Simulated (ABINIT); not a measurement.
# A GW chain in ABINIT: GeS (Pnma), part 3 of 3

Wanted: ground state, empty states, screening and self-energy for GeS (Pnma).

ABINIT 10.8.3; PBE and many-body steps on it, plane waves. Known limits of the many-body steps: not at the basis limit; no spin-orbit coupling; coarse k mesh.

So far. Step 3 (Bands along the symmetry lines): The gap is 1.130 eV, as in the run before at this level. Step 4 (Empty states on the mesh, 1×4×4 mesh, 180 bands): On this mesh the gap is 1.130 eV.

**5. Screening, 1×4×4 mesh, 164 bands, screening to 106.1 eV**

The RPA dielectric matrix is built and inverted for each q.

This step: RPA screening on PBE, plane waves, norm-conserving pseudopotentials.

The input, run.abi:

```
acell 3*1.0 Angstrom
rprim 
  10.481000000000 0.000000000000 0.000000000000
  0.000000000000 3.646000000000 0.000000000000
  0.000000000000 0.000000000000 4.299000000000
ntypat 2
znucl 32 16
natom 8
typat 1 1 1 1 2 2 2 2
xred 
  0.122100000000 0.250000000000 0.127700000000
  0.377900000000 0.750000000000 0.627700000000
  0.622100000000 0.250000000000 0.372300000000
  0.877900000000 0.750000000000 0.872300000000
  0.849500000000 0.250000000000 0.502300000000
  0.650500000000 0.750000000000 0.002300000000
  0.349500000000 0.250000000000 0.997700000000
  0.150500000000 0.750000000000 0.497700000000
pp_dirpath "pseudos"
pseudos "Ge.upf, S.upf"
ecut 56
ngkpt 1 4 4
nshiftk 1
shiftk 0 0 0
kptopt 1
chksymbreak 0
istwfk *1
occopt 1
irdwfk 1
optdriver 3
nband 164
ecuteps 3.9
inclvkb 2
awtr 1
symchi 1
indata_prefix "in"
outdata_prefix "out"
tmpdata_prefix "tmp"
```

Run with:

```
OMP_NUM_THREADS=1 mpirun -n 16 abinit run.abi > log
```

Numbers of over 12 decimals in the logs are rounded to 6 here.

Log:

```text
.Version 10.8.3 of ABINIT. v10.8.2 released Aug 2026.

 Symmetries : space group Pn m a (# 62); Bravais oP (primitive ortho.)
[... echo of the input left out ...]
== DATASET  1 ==================================================================
-   mpi_nproc: 16, omp_nthreads: 1 (-1 if OMP is not activated)

--- !DatasetInfo
iteration_state: {dtset: 1, }
dimensions: {natom: 8, nkpt: 9, mband: 164, nsppol: 1, nspinor: 1, nspden: 1, mpw: 22228, }
cutoff_energies: {ecut:  56.0, pawecutdg:  -1.0, }
electrons: {nelect:   1.12000000E+02, charge:   0.00000000E+00, occopt:   1.00000000E+00, tsmear:   1.00000000E-02, }

 SCREENING: Calculation of the susceptibility and dielectric matrices

 Based on a program developped by R.W. Godby, V. Olevano, G. Onida, and L. Reining.
 Incorporated in ABINIT by V. Olevano, G.-M. Rignanese, and M. Torrent.
.Using double precision arithmetic ; gwpc =  8

[... cell and pseudopotentials left out ...]
--------------------------------------------------------------------------------

 ==== K-mesh for the wavefunctions ====
 Number of points in the irreducible wedge :     9
[... list of points left out ...]
 Together with  8 symmetry operations and time-reversal symmetry
 yields    16 points in the full Brillouin Zone.

 ==== Q-mesh for the screening function ====
 Number of points in the irreducible wedge :     9
[... list of points left out ...]
 Together with  8 symmetry operations and time-reversal symmetry
 yields    16 points in the full Brillouin Zone.

 setmesh: FFT mesh size selected  =    90x   30x   36
          total number of points  =        97200

 vcoul_init : cutoff-mode = AUXILIARY_FUNCTION
 q-points for optical limit:   1
     1)      0.000010    0.000020    0.000030

- screening: taking advantage of time-reversal symmetry
- Maximum band index for partially occupied states nbvw = 56
- Remaining bands to be divided among processors   nbcw = 108
- Number of bands treated by each node ~6

 Number of electrons calculated from density =  112.0000; Expected =  112.0000
 average of density, n =  0.101026
 r_s =    1.3320
 omega_plasma =   30.6601 [eV]

 calculating chi0 at frequencies [eV] :
  1    0.000000E+00    0.000000E+00
  2    0.000000E+00    3.066005E+01

--------------------------------------------------------------------------------
  q-point number  1        q = ( 0.000000, 0.000000, 0.000000) [r.l.u.]
--------------------------------------------------------------------------------
[... chi0 elements left out ...]
 For q-point:  0.000010 0.000020 0.000030
  dielectric constant =  11.8278
  dielectric constant without local fields =  13.6736

  Average fulfillment of the sum rule on Im[epsilon] for q-point    1 :     31.37  [%]
[... wings left out ...]
  q-point number  2        q = ( 0.000000, 0.250000, 0.000000) [r.l.u.]
--------------------------------------------------------------------------------
[... chi0 elements left out ...]
  Average fulfillment of the sum rule on Im[epsilon] for q-point    2 :     32.82  [%]

 [... 7 further q-points ...]
```

Wall time 7.4 min (16 MPI ranks of Arm Neoverse N1, shared host); peak memory 20 GiB; 2 h of CPU time.

This step gave:

```yaml
eps_infinity_with_local_fields_on_this_mesh_along_the_program_s_q_direction: 11.83
the_same_without_local_fields: 13.67
plasma_frequency: 30.66 eV
plane_waves_in_the_screening_matrix: 393
```

Local fields lower ε∞ by 13 %. On a Γ-centred mesh this coarse the value itself is usually too large, while a short band sum pulls it down.

**6. Self-energy, 1×4×4 mesh, 164 bands, screening to 106.1 eV**

The self-energy is evaluated for the states that the input lists, and the levels follow from it, in one-shot runs by the linearised quasiparticle equation.

This step: G0W0 on PBE, plane waves, norm-conserving pseudopotentials.

Changes to run.abi since step 5:

```diff
@@ -29,8 +29,15 @@
 irdwfk 1
-optdriver 3
+optdriver 4
 nband 164
+gwcalctyp 0
+ecutsigx 56
+symsigma 1
+nkptgw 1
+kptgw 
+  0.0000000000 0.0000000000 0.0000000000
+bdgw 
+  55 58
 ecuteps 3.9
-inclvkb 2
-awtr 1
-symchi 1
+irdscr 1
+ppmodel 1
 indata_prefix "in"
```

Log:

```text
.Version 10.8.3 of ABINIT. v10.8.2 released Aug 2026.

 Symmetries : space group Pn m a (# 62); Bravais oP (primitive ortho.)
[... echo of the input left out ...]
== DATASET  1 ==================================================================
-   mpi_nproc: 16, omp_nthreads: 1 (-1 if OMP is not activated)

--- !DatasetInfo
iteration_state: {dtset: 1, }
dimensions: {natom: 8, nkpt: 9, mband: 164, nsppol: 1, nspinor: 1, nspden: 1, mpw: 22228, }
cutoff_energies: {ecut:  56.0, pawecutdg:  -1.0, }
electrons: {nelect:   1.12000000E+02, charge:   0.00000000E+00, occopt:   1.00000000E+00, tsmear:   1.00000000E-02, }

 SIGMA: Calculation of the GW corrections

 Based on a program developped by R.W. Godby, V. Olevano, G. Onida, and L. Reining.
 Incorporated in ABINIT by V. Olevano, G.-M. Rignanese, and M. Torrent.
.Using double precision arithmetic ; gwpc =  8

[... cell and pseudopotentials left out ...]
--------------------------------------------------------------------------------

 ==== K-mesh for the wavefunctions ====
 Number of points in the irreducible wedge :     9
[... list of points left out ...]
 Together with  8 symmetry operations and time-reversal symmetry
 yields    16 points in the full Brillouin Zone.

 ==== Q-mesh for screening function ====
 Number of points in the irreducible wedge :     9
[... list of points left out ...]
 Together with  8 symmetry operations and time-reversal symmetry
 yields    16 points in the full Brillouin Zone.

 vcoul_init : cutoff-mode = AUXILIARY_FUNCTION
 q-points for optical limit:   1
     1)      0.000010    0.000020    0.000030
 setmesh: FFT mesh size selected  =   144x   50x   60
          total number of points  =       432000

 Number of electrons calculated from density =  112.0000; Expected =  112.0000
 average of density, n =  0.101026
 r_s =    1.3320
 omega_plasma =   30.6601 [eV]

 === KS Band Gaps ===
  >>>> For spin  1
   Minimum direct gap =   1.1304 [eV], located at k-point      :   0.0000  0.0000  0.0000
   Fundamental gap    =   1.1304 [eV], Top of valence bands at :   0.0000  0.0000  0.0000
                                       Bottom of conduction at :   0.0000  0.0000  0.0000
 SIGMA fundamental parameters:
 PLASMON POLE MODEL  1
 number of plane-waves for SigmaX                22179
 number of plane-waves for SigmaC and W            393
 number of plane-waves for wavefunctions         22179
 number of bands                                   164
 number of independent spin polarizations            1
 number of spinorial components                      1
 number of k-points in IBZ                           9
 number of q-points in IBZ                           9
 number of symmetry operations                       8
 number of k-points in BZ                           16
 number of q-points in BZ                           16
 number of frequencies for dSigma/dE                 9
 frequency step for dSigma/dE [eV]                0.25
 number of omega for Sigma on real axis              0
 max omega for Sigma on real axis  [eV]           0.00
 zcut for avoiding poles [eV]                     0.10

 EPSILON^-1 parameters (SCR file):
 dimension of the eps^-1 matrix on file            393
 dimension of the eps^-1 matrix used               393
 number of plane-waves for wavefunctions         22179
 number of bands                                   164
 number of q-points in IBZ                           9
 number of frequencies                               2
 number of real frequencies                          1
 number of imag frequencies                          1

 matrix elements of self-energy operator (all in [eV])

 Perturbative Calculation

--- !SelfEnergy_ee
iteration_state: {dtset: 1, }
kpoint     : [   0.000,    0.000,    0.000, ]
spin       : 1
KS_gap     :    1.130
QP_gap     :    1.674
Delta_QP_KS:    0.543
data: !SigmaeeData |
     Band     E0 <VxcDFT>   SigX SigC(E0)      Z dSigC/dE  Sig(E)    E-E0       E
       55   4.585 -12.822 -15.084   2.091   0.775  -0.291 -12.955  -0.132   4.453
       56   5.425 -13.493 -15.301   1.796   0.777  -0.288 -13.503  -0.009   5.416
       57   6.555 -11.378  -7.293  -3.413   0.795  -0.258 -10.844   0.534   7.090
       58   8.006 -11.106  -6.967  -3.508   0.796  -0.256 -10.604   0.502   8.508

== END DATASET(S) ==============================================================
================================================================================

 -outvars: echo values of variables after computation  --------
           etotal      0.0000000000E+00
            nband         164
             nkpt           9
          spgroup          62
 [... the other variables as echoed above ...]

 Calculation completed.
```

The job ended after 20 s (16 MPI ranks; peak memory 7.9 GiB).

Numbers from this step:

```
G0W0 gap on the points computed              : 1.674 eV
starting gap on the mesh                     : 1.130 eV
k of the valence top                         : 0, 0, 0
k of the conduction bottom                   : 0, 0, 0
Z at the valence top                         : 0.777
Z at the conduction bottom                   : 0.795
least direct G0W0 gap on the computed points : 1.674 eV
```

The gap on the mesh goes from 1.13 eV to 1.67 eV, a correction of +0.54 eV.

Limits: finite bands, cutoff and mesh; no spin-orbit coupling; coarse k mesh. v1 is the top filled band, c1 the lowest empty one. The levels before and after the correction (eV, zero at the valence-band top of each column):

|  | conduction bottom | valence top |
| --- | --- | --- |
| Kohn-Sham | 1.13 | 0.00 |
| G0W0 | 1.67 | 0.00 |

|  | level | energy (eV) |
| --- | --- | --- |
| Kohn-Sham | Γ v2 | -0.840 |
| Kohn-Sham | Γ v1 | 0.000 |
| Kohn-Sham | Γ c1 | 1.130 |
| Kohn-Sham | Γ c2 | 2.581 |
| G0W0 | Γ v2 | -0.963 |
| G0W0 | Γ v1 | 0.000 |
| G0W0 | Γ c1 | 1.674 |
| G0W0 | Γ c2 | 3.092 |

**7. Where the time went**

Times are wall times on the hardware named with each run, good to a factor of about two.

| step | time | share | memory (GiB) |
| --- | --- | --- | --- |
| ground state | 8.7 min | 28 % | 3.2 |
| bands along the symmetry lines | 7.6 min | 25 % | 2.9 |
| empty states on the mesh | 7.1 min | 23 % | 1.6 |
| screening | 7.4 min | 24 % | 20 |
| self-energy | 20 s | 1 % | 7.9 |

**8. Outcome**

| Item | Value |
| --- | --- |
| PBE gap | 1.13 eV, direct |
| G0W0 gap on the mesh | 1.67 eV |
| GW settings | 1×4×4 mesh, 164 bands, screening to 106.1 eV, Godby-Needs plasmon pole |
| known limits | not at the basis limit; no spin-orbit coupling; coarse k mesh |

What this shows: G0W0 moves the gap on the mesh from 1.13 eV to 1.67 eV (+0.54 eV), with Z of 0.78 and 0.80 at the edges. Local fields lower the RPA ε∞ on this mesh from 13.67 to 11.83; a Γ-centred mesh this coarse tends to raise both, most where the direct gap is narrow, while a short band sum lowers them. Only 1 of the mesh's irreducible points was corrected, so a valley elsewhere could overtake. Against experiment, by G0W0@PBE: the direct gap of 1.67 eV lies −0.11 eV from the measured 1.78 eV (exciton, 5 K, 2021); the direct gap of 1.67 eV lies −0.10 eV from the measured 1.778 eV (exciton, 0 K, encapsulated, 2023). An exciton line or allowed optical edge lies below the quasiparticle gap by the binding energy; a forbidden edge can push the onset above it. The calculation has static nuclei and no excitons; a measured gap holds zero-point and thermal motion, which mostly lowers it. Bands and cutoff are finite, so the gap is not at the basis limit. The miss can reach some tenths of an eV and take either sign; the mesh is an error of its own. In the G0W0 run levels were corrected at 1 k point alone, so a gap called «on the mesh» is the least over those, and an edge elsewhere would be missed. The 1×4×4 mesh is coarse for this cell, which bears on the long-range parts of exchange and screening. The many-body steps are scalar-relativistic: spin-orbit coupling is not in them.

[Paths, hosts, dates, memory and timing lines, banners, echoed tables and standing remarks are left out of the program output.]

[Logs are printed without paths, hosts, clocks, repeated set-up lines and the standing remarks that a program may print on its own settings, such as how far it seeks lower states.]

[Runs of the session that timed out or met a known fault of the program may be left out.]

[Hosts, paths, dates, database ids (printed as entryN), source tags and the programs' standing remarks are cut or masked in the printed files.]

[G0W0 gaps are taken among the corrected bands and points alone; a level outside them can change the order at an edge.]

[Where the unnamed code stands beside ABINIT at settings called matched, ABINIT's density can come from a denser mesh and the files from another edition; pairs whose starting gaps differed by over 0.03 eV were left out, so agreement reads better than it is.]
